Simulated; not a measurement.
**BiPO4 (P2_1/m): band gap by G0W0 on r2SCAN**

Wanted: the gap of BiPO4 (P2_1/m) with a many-body correction, and the time that it takes.

Program: an electronic-structure code. Level of theory: r2SCAN, then G0W0 on it, plane waves, PAW. Results are calculated unless marked as measured.

### Step 1. The structure

It takes space group P2_1/m (No. 11, monoclinic). Conventional cell: a = 4.709 Å, b = 7.073 Å, c = 4.871 Å, α = 90.00°, β = 96.24°, γ = 90.00°. Nearest to Bi lie 6 O at 2.18 to 2.51 Å. Nearest to P lie 4 O at 1.53 to 1.55 Å. Nearest to O lie 1 P at 1.55 Å and 1 Bi at 2.18 Å. O has 1 P at 1.53 Å and 1 Bi at 2.37 Å nearest. O has 1 P at 1.54 Å and 2 Bi at 2.36 to 2.51 Å nearest. Farther neighbours and most contacts between anions are not listed.

As a file:

```cif
data_structure
_symmetry_space_group_name_H-M 'P 1'
_symmetry_Int_Tables_number 1
_cell_length_a 4.7090
_cell_length_b 7.0730
_cell_length_c 4.8710
_cell_angle_alpha 90.000
_cell_angle_beta 96.240
_cell_angle_gamma 90.000
_cell_volume 161.28
loop_
_atom_site_label
_atom_site_type_symbol
_atom_site_fract_x
_atom_site_fract_y
_atom_site_fract_z
_atom_site_occupancy
Bi1 Bi 0.16514 0.75000 0.13735 1
Bi2 Bi 0.83486 0.25000 0.86265 1
P3 P 0.30769 0.25000 0.37438 1
P4 P 0.69231 0.75000 0.62562 1
O5 O 0.23643 0.25000 0.67717 1
O6 O 0.76357 0.75000 0.32283 1
O7 O 0.36542 0.75000 0.60567 1
O8 O 0.63458 0.25000 0.39433 1
O9 O 0.17510 0.42036 0.20965 1
O10 O 0.82490 0.92036 0.79035 1
O11 O 0.82490 0.57964 0.79035 1
O12 O 0.17510 0.07964 0.20965 1
```

Geometry: measured cell, ions relaxed with r2SCAN. The runs that relaxed it are not among those shown. Spin-orbit coupling is left out unless a step names it. The default PAW set here is soft_2. Its files were made with PBE.

### Step 2. Bands along the symmetry lines

Levels along a band path and on the mesh show where this functional puts the band edges.

This step: DFT, r2SCAN, plane waves, PAW.

File input.yaml:

```yaml
crystal:
  lattice:
    - [4.709, 0.0, 0.0]
    - [0.0, 7.073, 0.0]
    - [-0.5294454425, 0.0, 4.8421409029]
  atoms:
    - { symbol: Bi, position: [0.1651386475, 0.75, 0.1373473353] }
    - { symbol: Bi, position: [0.8348613525, 0.25, 0.8626526647] }
    - { symbol: P, position: [0.3076936841, 0.25, 0.3743770465] }
    - { symbol: P, position: [0.6923063159, 0.75, 0.6256229535] }
    - { symbol: O, position: [0.2364312772, 0.25, 0.6771670798] }
    - { symbol: O, position: [0.7635687228, 0.75, 0.3228329202] }
    - { symbol: O, position: [0.3654192407, 0.75, 0.6056673869] }
    - { symbol: O, position: [0.6345807593, 0.25, 0.3943326131] }
    - { symbol: O, position: [0.175100341, 0.4203599195, 0.2096468278] }
    - { symbol: O, position: [0.824899659, 0.9203599195, 0.7903531722] }
    - { symbol: O, position: [0.824899659, 0.5796400805, 0.7903531722] }
    - { symbol: O, position: [0.175100341, 0.0796400805, 0.2096468278] }
kpoints:
  mp_grid: { grid: [6, 4, 6] }
  band_path:
    path:
      - [0.0, 0.0, 0.0]
      - [0.0, 0.5, 0.0]
      - [0.0, 0.5, 0.5]
      - [0.0, 0.0, 0.5]
      - [0.0, 0.0, 0.0]
      - [-0.5, 0.0, 0.5]
      - [-0.5, 0.5, 0.5]
      - [0.0, 0.5, 0.0]
      - [-0.5, 0.5, 0.0]
      - [-0.5, 0.0, 0.0]
      - [0.0, 0.0, 0.0]
    npoints: 10
hamiltonian:
  xc: r2scan
scf:
  occupations: { method: fermi_dirac, width: 0.02 }
  n_extra_bands: 8
output:
  eigenvalues: true
```

Started as:

```
dft run input.yaml --threads 16 --pin off --max-ram 82944MiB --backend cuda --events-out ev --progress --plain --runs-dir out --devices 1 --max-vram 78GiB
```

Numbers of over 12 decimals in the logs are rounded to 6 here.

The log of the run:

```text
scf.n_extra_bands = 8 over 44 filled bands (N_el = 88.0): the run solves 52 bands
GPUs: using 1 of 1 available (devices: 1).
Engine: dft, aarch64-unknown-linux-gnu
Pseudopotentials: kind: paw
Pseudopotential: Bi, paw, valence charge 15, recommended cutoff 500 eV (meta_gga), Bi.paw
Pseudopotential: P, paw, valence charge 5, recommended cutoff 500 eV (meta_gga), P.paw
Pseudopotential: O, paw, valence charge 6, recommended cutoff 500 eV (meta_gga), O.paw
Functional definition: r2SCAN
  parameter k0 = 0.174
  parameter k1 = 0.065
  parameter a1 = 4.9479
  exchange = r2scan_x(k0 = k0, k1 = k1, a1 = a1)
  correlation = r2scan_c
device memory: the entry about to start is reckoned to put 7.2 GiB on a device that reports 163.5 GiB free (of which the cap on the GPU budget leaves the run 78.0 GiB)
GPU FFT provider: cuFFT
GPU libraries: cuBLAS 13.8.1, cuFFT 12.4.0, cuSOLVER 12.3.2
GPU matrix products: emulated (plane waves: as basis.precision tells), large ones in fixed point in workspaces of 1.00 GiB
Crystal: 12 atoms, lattice volume = 161.276 Å³
Basis set: ecut = 500 eV, 4095 PW (Γ), exchange–correlation on 144×216×144 points (64 copies of the dense FFT grid, shifted against one another)
Bands: 52, of which v1, the nominal top of the filled ones, is band 44 counted from 1 (43 counted from 0)
Symmetry: 4 space group operations
Space group: P21/m (ITA 11), of the structure as read, at distance tolerance 5.4e-5 Å
k-points: 60 of 144
Non-local potential: Bi, projectors of the file, l = 0: 2, l = 1: 2, l = 2: 2, l = 3: 2
Non-local potential: P, projectors of the file, l = 0: 2, l = 1: 2, l = 2: 2
Non-local potential: O, projectors of the file, l = 0: 2, l = 1: 2, l = 2: 1
PAW form: soft (Blöchl's): semilocal exchange-correlation on the pseudo side does not see the compensation charge
PAW frozen core: Bi, regenerated for the run's functional (the file was generated under x = pbe(κ = 0.804, μ = 0.219515), c = pbe(β = 0.066725))
PAW frozen core: P, regenerated for the run's functional (the file was generated under x = pbe(κ = 0.804, μ = 0.219515), c = pbe(β = 0.066725))
PAW frozen core: O, regenerated for the run's functional (the file was generated under x = pbe(κ = 0.804, μ = 0.219515), c = pbe(β = 0.066725))
PAW one-centre angular grid: Bi, 590 points (default); XC on 160 Gauss nodes
PAW one-centre angular grid: P, 302 points (default); XC on 160 Gauss nodes
PAW one-centre angular grid: O, 302 points (default); XC on 160 Gauss nodes
Initial density: superposition of atomic densities (neutral atoms: chi_scale 0, normalization atom), corrected by the library's trained network
Initial wavefunctions: pseudopotential atomic-orbital guess
GPU buffer pool allocated for 69984 grid points (all kernels)
GPU transforms: local potential and band sums: pruned to the plane-wave sphere, on 36×54×36
Functional: x = r2scan, c = r2scan; τ floored in thin density (d = 2e-4 eV/Å³)
SCF iter   1: F=—  HF=-30893.146516 eV  |F-HF|=—  |Δ(HF+E_count)|=         —  Δρ=7.93e-3  dr2=9.94e-2  dr2_τ=9.79e-1  ethr=1.77e-3  ⟨swp⟩=11.7  Hψ=16341  notcnv=0
preconditioner: auto → Resta (q_TF=auto, 2.466 Å⁻¹)  ε∞=3.3  [insulator: Δε(μ)=4.529 eV  Ē_g=17.968 eV  σ=0.020 eV  W_gap=1.00  n_scr=36 (ndim 8)  ℏωp=27.4 eV  f_vac=0.083  D(μ)=0.00/eV (n_scr^D=0)  ε∞_Penn≈3.3]
SCF iter   2: F=—  HF=-30893.392987 eV  |F-HF|=—  |Δ(HF+E_count)|=   2.46e-1  Δρ=4.87e-3  dr2=2.35e-2  dr2_τ=2.39e-3  ethr=1.13e-4  ⟨swp⟩=3.1  Hψ=6378  notcnv=0  defer=120
SCF iter   3: F=—  HF=-30893.391039 eV  |F-HF|=—  |Δ(HF+E_count)|=   1.95e-3  Δρ=9.38e-4  dr2=1.35e-3  dr2_τ=2.86e-4  ethr=2.67e-5  ⟨swp⟩=2.2  Hψ=4814  notcnv=0  defer=120
SCF iter   4: F=—  HF=-30893.391211 eV  |F-HF|=—  |Δ(HF+E_count)|=   1.72e-4  Δρ=3.64e-4  dr2=1.49e-4  dr2_τ=3.01e-5  ethr=1.54e-6  ⟨swp⟩=2.0  Hψ=5619  notcnv=0  defer=120
SCF iter   5: F=—  HF=-30893.391098 eV  |F-HF|=—  |Δ(HF+E_count)|=   1.13e-4  Δρ=1.36e-4  dr2=2.56e-5  dr2_τ=3.86e-6  ethr=1.69e-7  ⟨swp⟩=2.1  Hψ=4994  notcnv=0  defer=120
SCF iter   6: F=—  HF=-30893.391430 eV  |F-HF|=—  |Δ(HF+E_count)|=   3.33e-4  Δρ=3.65e-5  dr2=2.94e-6  dr2_τ=1.47e-7  ethr=2.91e-8  ⟨swp⟩=2.5  Hψ=5532  notcnv=0  defer=120
SCF iter   7: F=—  HF=-30893.391431 eV  |F-HF|=—  |Δ(HF+E_count)|=   6.28e-7  Δρ=1.27e-5  dr2=2.91e-7  dr2_τ=1.66e-8  ethr=3.34e-9  ⟨swp⟩=2.0  Hψ=5290  notcnv=0  defer=120
SCF iter   8: F=-30893.391431 eV  HF=-30893.391431 eV  |F-HF|=3.72e-9  |Δ(HF+E_count)|=   2.26e-8  Δρ=2.50e-6  dr2=1.19e-8  dr2_τ=4.09e-10  ethr=1.14e-10  ⟨swp⟩=14.6  Hψ=10136  notcnv=0
SCF 1 converged in 8 iterations: F = -30893.391431 eV  dr2 = 1.19e-8
  greatest PAW one-centre occupation: 0.991 electrons in one spin orbital (limit 2), on the Bi atom at site 0 (counted from 0), in its partial waves of l = 2
device memory: the entry about to start is reckoned to put 10.9 GiB on a device that reports 163.4 GiB free (of which the cap on the GPU budget leaves the run 78.0 GiB)
NSCF: frozen V_eff on 101 k-points, pencils in batches of 32, up to order 232
SCF converged after 8 iterations
Free energy (F): -30893.391431 eV
Harris-Foulkes:  -30893.391431 eV  (|F-HF|=3.72e-9)
Internal energy: -30893.391431 eV  (E = F + TS)
E sigma→0 (E₀):  -30893.391431 eV
Fermi energy:    8.512294 eV
--- Per-component energies (eV) ---
  E_band       = -407.718649
  E_kinetic    = 2184.905266
  E_local      = -6361.935229  (includes V_loc(G=0)·N_el)
  E_nonlocal   = 1572.855897
  E_hartree    = 2161.833153
  E_xc         = -995.457489
  E_vxc        = -1304.154902  (∫ρ·V_xc dr)
  E_paw        = -23811.214858  (= ΣΔE_a)
  E_vpaw       = -907.238743  (= ΣTr[D̂ρ^β])
  E_aug_tail   = 0.007815  (compensation charges beyond the density's cutoff)
  E_vtau       = 84.170582  (kinetic-family band-sum trace: ∫τ·v_τ [+ j·A + Jᵃ·Aᵃ] dr)
  E_ewald      = -5645.699869
  E_core_change = 1.313883  (= ΣΔE_core)
  E_smearing   = -0.000000  (= −TS)
  E_closure    = -0.000000  (closes the sum)
  Σ components = -30893.391431   (vs F -30893.391431, Δ=0.00e0)
--- Band table (eV; the first three rows and the last of 60) ---
  k-point 0: bands = [... 40 lower, 5.0640, 5.0728, 5.1794, 5.5147, 11.8150, 12.2761, 12.8924, 13.1110, ... 4 higher]
  k-point 1: bands = [... 40 lower, 5.1104, 5.1604, 5.3041, 5.4964, 11.7793, 12.3288, 12.5994, 12.7247, ... 4 higher]
  k-point 2: bands = [... 40 lower, 5.3275, 5.4512, 5.6090, 5.6283, 11.2510, 11.8122, 12.3952, 12.4907, ... 4 higher]
  k-point 59: bands = [... 40 lower, 5.7520, 5.7520, 5.7998, 5.7998, 11.7499, 11.7499, 12.1344, 12.1344, ... 4 higher]
```

Wall time 2.7 s (1 × NVIDIA GB200 (shared by 2 runs) with 16 threads of Arm Neoverse V2, shared host); peak memory 1.3 GiB; 6.7 s of CPU time.

The column dr2 measures how far the density is from self-consistency, as an energy; F and HF (Harris–Foulkes) agree once it is small.

This step gave:

- filled bands: 44
- gap: 4.504 eV
- valence top at: k = (0.000, 0.450, 0.500)
- conduction bottom at: B
- least direct gap: 4.773 eV

Over mesh and path the gap is 4.504 eV, from k = (0.000, 0.450, 0.500) to k = (0.000, 0.000, 0.500). The least direct gap found is 4.773 eV, at k = (0.000, 0.000, 0.500). On the 6×4×6 mesh alone the same run gives 4.507 eV, so that mesh misses an edge of r2SCAN: 4.507 − 4.504 = +0.003 eV.

Electronic bands along the path, in eV, zero at the top of the highest nominally filled band:

```tsv
point	band 41	band 42	band 43	band 44	band 45	band 46	band 47	band 48
Γ	-1.19	-1.18	-1.08	-0.74	5.56	6.02	6.64	6.86
halfway	-1.25	-1.13	-0.98	-0.69	5.68	6.03	6.20	6.65
Z	-1.05	-1.05	-0.78	-0.78	5.80	5.80	6.06	6.06
halfway	-0.82	-0.82	-0.51	-0.51	5.58	5.58	6.20	6.20
D	-0.64	-0.64	0.00	0.00	5.02	5.02	5.84	5.84
halfway	-0.69	-0.57	-0.23	-0.14	4.64	5.29	5.85	6.32
B	-0.67	-0.53	-0.39	-0.27	4.50	5.29	5.98	6.24
halfway	-0.98	-0.93	-0.87	-0.74	5.36	5.81	6.26	6.30
Γ	-1.19	-1.18	-1.08	-0.74	5.56	6.02	6.64	6.86
halfway	-0.93	-0.74	-0.61	-0.55	5.04	5.52	6.25	6.45
A	-0.83	-0.83	-0.48	-0.31	5.45	5.72	6.01	6.25
halfway	-0.96	-0.65	-0.37	-0.36	5.51	5.74	5.91	6.20
E	-0.50	-0.50	-0.46	-0.46	5.49	5.49	5.88	5.88
halfway	-0.79	-0.79	-0.37	-0.37	5.32	5.32	5.98	5.98
Z	-1.05	-1.05	-0.78	-0.78	5.80	5.80	6.06	6.06
halfway	-0.95	-0.95	-0.48	-0.48	5.21	5.21	6.14	6.14
C2	-0.88	-0.88	-0.17	-0.17	4.87	4.87	5.87	5.87
halfway	-0.80	-0.76	-0.46	-0.30	4.68	5.11	5.97	6.46
Y2	-0.87	-0.57	-0.55	-0.51	4.56	5.19	6.26	6.63
halfway	-1.30	-0.96	-0.79	-0.62	5.05	5.46	6.50	6.61
Γ	-1.19	-1.18	-1.08	-0.74	5.56	6.02	6.64	6.86
```

### Step 3. One-shot GW

G0W0 replaces the xc potential by a self-energy built once from the orbitals of the start. Levels are corrected in the window of bands that the input names, at points of the mesh.

This step: G0W0 on r2SCAN, plane waves, PAW.

input.yaml, as its differences from that of step 2:

```diff
@@ -19,23 +19,13 @@
 kpoints:
-  mp_grid: { grid: [6, 4, 6] }
-  band_path:
-    path:
-      - [0.0, 0.0, 0.0]
-      - [0.0, 0.5, 0.0]
-      - [0.0, 0.5, 0.5]
-      - [0.0, 0.0, 0.5]
-      - [0.0, 0.0, 0.0]
-      - [-0.5, 0.0, 0.5]
-      - [-0.5, 0.5, 0.5]
-      - [0.0, 0.5, 0.0]
-      - [-0.5, 0.5, 0.0]
-      - [-0.5, 0.0, 0.0]
-      - [0.0, 0.0, 0.0]
-    npoints: 10
+  mp_grid: { grid: [4, 4, 4] }
 hamiltonian:
   xc: r2scan
+  pseudopotentials: { kind: paw, source: dft }
 scf:
-  occupations: { method: fermi_dirac, width: 0.02 }
-  n_extra_bands: 8
-output:
-  eigenvalues: true
+  occupations: { method: fixed }
+gw:
+  n_empty_bands: 1114
+  ecut_chi: 210.0
+  qp_bands: [v4, c4]
+  qp_kpoints: band_edges
+  screening: { model: contour_deformation }
```

The log of the run:

```text
GPUs: using 1 of 1 available (devices: 1).
[...]
Crystal: 12 atoms, lattice volume = 161.276 Å³
Basis set: ecut = 1050 eV, 12457 PW (Γ), exchange–correlation on 240×360×240 points (64 copies of the dense FFT grid, shifted against one another)
Bands: 64, of which v1, the nominal top of the filled ones, is band 52 counted from 1 (51 counted from 0)
Symmetry: 4 space group operations
[...]
k-points: 30 of 64
[...]
SCF iter   1: F=—  HF=-38245.612830 eV  |F-HF|=—  |Δ(HF+E_count)|=         —  Δρ=1.01e-1  dr2=1.42e1  dr2_τ=5.44e0  ethr=3.10e-3  ⟨swp⟩=4.8  Hψ=7439  notcnv=0  defer=284
[...]
SCF iter   9: F=-38242.501020 eV  HF=-38242.501020 eV  |F-HF|=1.09e-8  |Δ(HF+E_count)|=   5.77e-7  Δρ=6.43e-6  dr2=6.34e-8  dr2_τ=1.42e-8  ethr=9.62e-11  ⟨swp⟩=13.0  Hψ=10125  notcnv=0
SCF 1 converged in 9 iterations: F = -38242.501020 eV  dr2 = 6.34e-8
[...]
SCF converged after 9 iterations
[...]
22    56     13.2729   -11.2738    -3.9492   -15.9328  0.8242    13.9872    13.9827  root
    23    49      6.0113   -24.3384     2.7038   -20.7480  0.7913     5.1166     5.1247  root
    23    50      6.0147   -26.4077     4.2893   -21.1458  0.7697     5.0299     5.0420  root
    23    51      6.3659   -26.5341     4.2794   -21.2937  0.7690     5.3931     5.4049  root
    23    52      6.5373   -26.8035     4.3207   -21.5114  0.7712     5.5543     5.5659  root
    23    53     12.3005   -11.0871    -3.7541   -15.5291  0.8287    12.9923    12.9885  root
    23    54     12.5665   -11.2969    -3.7391   -15.7456  0.8252    13.2804    13.2761  root
    23    55     12.8559   -11.6286    -3.8410   -16.1693  0.8256    13.5597    13.5556  root
    23    56     13.0993   -11.1995    -3.9111   -15.8156  0.8256    13.8086    13.8043  root
    24    49      6.0480   -25.6554     3.8489   -20.8498  0.7759     5.0803     5.0914  root
    24    50      6.0830   -26.3071     4.1280   -21.2295  0.7704     5.1220     5.1334  root
    24    51      6.3915   -26.1609     3.9721   -21.2458  0.7739     5.4379     5.4486  root
    24    52      6.5414   -26.3198     3.8039   -21.6180  0.7764     5.6342     5.6434  root
    24    53     11.5247   -10.1890    -3.7079   -14.4919  0.8376    12.1223    12.1197  root
    24    54     11.9536   -10.9052    -3.8083   -15.3775  0.8329    12.6211    12.6177  root
    24    55     12.8219   -11.0272    -3.9652   -15.6678  0.8303    13.5010    13.4973  root
    24    56     13.3053   -11.0159    -3.9742   -15.6927  0.8254    14.0122    14.0078  root
    25    49      6.0243   -26.0691     4.0025   -21.1158  0.7723     5.0622     5.0735  root
    25    50      6.0975   -25.3360     3.5687   -20.8376  0.7791     5.1578     5.1679  root
    25    51      6.3082   -26.3328     4.2085   -21.1439  0.7714     5.3157     5.3278  root
    25    52      6.5419   -26.1430     3.7647   -21.4759  0.7767     5.6302     5.6396  root
    25    53     11.9591   -10.7907    -3.6987   -15.1264  0.8330    12.5991    12.5960  root
    25    54     12.0449   -10.7619    -3.7554   -15.1744  0.8320    12.7053    12.7019  root
    25    55     12.8336   -11.1720    -3.9184   -15.7802  0.8289    13.5274    13.5234  root
    25    56     13.2036   -10.9495    -3.9254   -15.5694  0.8259    13.9023    13.8981  root
    26    49      5.8896   -25.5916     3.6874   -20.9842  0.7743     4.9592     4.9696  root
    26    50      6.1970   -25.9581     3.9891   -20.9901  0.7749     5.2063     5.2181  root
    26    51      6.4796   -26.7052     4.3118   -21.4177  0.7712     5.4922     5.5039  root
    26    52      6.4849   -25.7881     3.5547   -21.3446  0.7792     5.5872     5.5961  root
    26    53     12.3547   -11.1311    -3.7241   -15.5413  0.8281    13.0448    13.0409  root
    26    54     12.5827   -11.3351    -3.7136   -15.7504  0.8255    13.2885    13.2843  root
    26    55     12.7542   -11.2183    -3.8702   -15.7850  0.8282    13.4549    13.4509  root
    26    56     13.0436   -11.5586    -3.9204   -16.1871  0.8248    13.7560    13.7517  root
    27    49      5.9675   -26.1916     4.1814   -21.0422  0.7694     4.9874     4.9995  root
    27    50      5.9675   -26.1916     4.1814   -21.0422  0.7694     4.9874     4.9995  root
    27    51      6.6745   -26.0831     3.5711   -21.6411  0.7799     5.7955     5.8037  root
    27    52      6.6745   -26.0831     3.5711   -21.6411  0.7799     5.7955     5.8037  root
    27    53     11.7222   -10.7588    -3.7277   -15.1226  0.8345    12.3612    12.3582  root
    27    54     11.7222   -10.7588    -3.7277   -15.1226  0.8345    12.3612    12.3582  root
    27    55     12.7136   -10.7352    -3.9689   -15.3675  0.8328    13.3805    13.3770  root
[...]
28    53     12.0036   -10.9530    -3.6971   -15.3003  0.8321    12.6571    12.6539  root
    28    54     12.0036   -10.9530    -3.6971   -15.3003  0.8321    12.6571    12.6539  root
    28    55     12.6899   -10.8371    -3.9371   -15.4483  0.8315    13.3678    13.3640  root
    28    56     12.6899   -10.8371    -3.9371   -15.4483  0.8315    13.3678    13.3640  root
    29    49      6.3452   -26.4151     4.2263   -21.2075  0.7720     5.3520     5.3639  root
    29    50      6.3452   -26.4151     4.2263   -21.2075  0.7720     5.3520     5.3639  root
    29    51      6.3873   -25.1724     3.0932   -21.2097  0.7866     5.5099     5.5178  root
    29    52      6.3873   -25.1724     3.0932   -21.2097  0.7866     5.5099     5.5178  root
    29    53     12.3413   -10.8116    -3.7314   -15.1911  0.8318    12.9926    12.9893  root
    29    54     12.3413   -10.8116    -3.7314   -15.1911  0.8318    12.9926    12.9893  root
    29    55     12.7259   -11.3286    -3.8748   -15.9249  0.8262    13.4519    13.4474  root
    29    56     12.7259   -11.3286    -3.8748   -15.9249  0.8262    13.4519    13.4474  root
```

Elapsed: 4.7 min, on 1 × NVIDIA GB200 (shared by 2 runs) with 16 threads; peak memory 17 GiB; 15 min of CPU time.

Numbers from this step:

```yaml
bands_summed: 1166
rpa_eps_infinity_on_this_mesh_eigenvalues: 3.350, 3.463, 3.758
plane_waves_in_the_screening_matrix: 1121
q_points_in_the_mesh: 64
g0w0_gap_over_the_corrected_points: 5.869 eV
k_of_the_valence_top: 0, -0.5, -0.5
k_of_the_conduction_bottom: 0, 0, -0.5
starting_gap_on_the_mesh: 4.513 eV
z_at_the_valence_top: 0.7906
z_at_the_conduction_bottom: 0.8418
least_direct_g0w0_gap_over_the_corrected_points: 6.166 eV
```

Over 21 of 30 irreducible mesh points the G0W0 gap is 5.869 eV, from k = (0.000, -0.500, -0.500) to k = (0.000, 0.000, -0.500). The r2SCAN gap of this run on the mesh is 4.513 eV. The two states that bound the G0W0 gap lie that far apart at the start, so the correction of the gap is 5.869 − 4.513 = +1.356 eV. The start of this run differs from the step before in mesh (6×4×6 and 4×4×4), files (soft_2 PAW and hard PAW) and plane-wave cutoff (500 eV and 1050 eV).

Labels follow the order of the start: v1 is the top filled band, c1 the lowest empty one; levels that stay degenerate share a row, the window can cut a multiplet, doubted levels are not marked in this list, bands outside the window were not corrected, and the list may be a part of the corrected levels. The levels before and after the correction (eV, zero at the valence-band top of each column):

```tsv
	conduction bottom	valence top
Kohn-Sham	4.51	0.00
G0W0	5.87	0.00
```

```tsv
	level	occupation	energy (eV)
Kohn-Sham	(0 0 -0.5) v3	2	-0.522
Kohn-Sham	(0 0 -0.5) v2	2	-0.383
Kohn-Sham	(0 0 -0.5) v1	2	-0.265
Kohn-Sham	(0 0 -0.5) c1	0	4.513
Kohn-Sham	(0 0 -0.5) c2	0	5.299
Kohn-Sham	(0 0 -0.5) c3	0	5.984
Kohn-Sham	(0 -0.5 -0.5) v3	2	-0.631
Kohn-Sham	(0 -0.5 -0.5) v2-v1	2	0.000
Kohn-Sham	(0 -0.5 -0.5) c1-c2	0	5.027
Kohn-Sham	(0 -0.5 -0.5) c3	0	5.843
G0W0	(0 0 -0.5) v3	2	-0.680
G0W0	(0 0 -0.5) v2	2	-0.399
G0W0	(0 0 -0.5) v1	2	-0.296
G0W0	(0 0 -0.5) c1	0	5.869
G0W0	(0 0 -0.5) c2	0	6.748
G0W0	(0 0 -0.5) c3	0	7.462
G0W0	(0 -0.5 -0.5) v3	2	-0.789
G0W0	(0 -0.5 -0.5) v2-v1	2	0.000
G0W0	(0 -0.5 -0.5) c1-c2	0	6.472
G0W0	(0 -0.5 -0.5) c3	0	7.307
```

The parts of the quasiparticle energy for the two states that bound the G0W0 gap, in eV on the run's own scale (QP = start + Σx + Σc − Vxc, with Σc at the quasiparticle energy):

```tsv
edge	k	band	start	Σx	Σc	Vxc	Z	QP
valence top	(0.000, -0.500, -0.500)	51	6.839	−25.027	2.805	−21.398	0.791	6.016
conduction bottom	(0.000, 0.000, -0.500)	53	11.353	−9.872	−3.673	−14.076	0.842	11.885
```

[end of part 1 of 2]

[Paths, hosts, dates, memory and timing lines, banners, echoed tables and standing remarks are left out of the program output.]

[Logs are printed without paths, hosts, clocks, repeated set-up lines and the standing remarks that a program may print on its own settings, such as how far it seeks lower states.]

[Runs of the session that timed out or met a known fault of the program may be left out.]

[Cells called generated may have been cut or substituted from an entry of the Crystallography Open Database or the Materials Project.]

[Hosts, paths, dates, database ids (printed as entryN), source tags and the programs' standing remarks are cut or masked in the printed files.]

[Where an RPA ε∞ is given, it is that of the G0W0 mesh and is not shown converged in it. Names of k-points follow the symmetry that the program found, which can be lower than the space group named. Band edges on a path are those of the sampled points; other points can move an edge, and change direct to indirect where valleys lie close.]

[Hybrid gaps are those of their k-mesh and are not shown converged in it.]
